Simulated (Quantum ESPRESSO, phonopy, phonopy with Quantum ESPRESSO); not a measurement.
Records of electronic-structure calculations.

```
! title: BeS (F-43m): phonons against volume
! method: DFT LDA, scalar-relativistic, plane waves, GBRV ultrasoft pseudopotentials
! program: Quantum ESPRESSO 7.5, phonopy with Quantum ESPRESSO 4.10.0 / 7.5 and phonopy 4.10.0
! settings of one run: cutoff 45 Ry, 6×6×6 k-mesh, fixed occupations, 2×2×2 supercell, supercell k mesh 3×3×3, displacement 0.02 Å
! notes: The database entry behind the starting cell differs from later determinations by our own check (0.1 to 0.3 % short, probably kX units).
! volume expansion coefficient at 300 K: 15.72 1e-6/K
! isothermal bulk modulus at 300 K: 97.99 GPa
! C_P at 300 K: 17.90 J/mol-atom/K
! Grüneisen parameter at 300 K: 0.726
! mean mode Grüneisen parameter at 300 K: 0.705
CELL_PARAMETERS angstrom
0.00000 2.39872 2.39872
2.39872 0.00000 2.39872
2.39872 2.39872 0.00000
ATOMIC_POSITIONS crystal
Be 0.00000 0.00000 0.00000
S 0.25000 0.25000 0.25000
```

Measured cost of this study's runs, whether or not they are used above (LDA, BeS, cutoff 45 Ry), on shared hosts:

| program | run | atoms | k-mesh | supercell | hardware | runs | wall time |
| --- | --- | --- | --- | --- | --- | --- | --- |
| Quantum ESPRESSO's pw.x | SCF | 2 | 6×6×6 | – | 8 MPI ranks of Arm Neoverse V2 | 7 | 1.3 to 1.5 s each |
| Quantum ESPRESSO's pw.x | cell relaxation | 2 | 6×6×6 | – | 8 MPI ranks of Arm Neoverse V2 | 1 | 3.8 s |
| Quantum ESPRESSO's ph.x | phonons by linear response | 2 | 6×6×6 | – | 8 MPI ranks of Arm Neoverse V2 | 6 | 12 s each |
| Quantum ESPRESSO's pw.x | SCF | 16 in the unit cell | 3×3×3 | 2×2×2 | 4 MPI ranks of Arm Neoverse V2 | 7 | 48 to 67 s each |

Each time is that of one step. Some steps read the files of earlier runs, which need not all be listed here.

[Logs are printed without paths, hosts, clocks, repeated set-up lines and the standing remarks that a program may print on its own settings, such as how far it seeks lower states.]

[Hosts, paths, dates, database ids (printed as entryN), source tags and the programs' standing remarks are cut or masked in the printed files.]

[A step with changed settings may run another functional than the one named; its input shows which.]
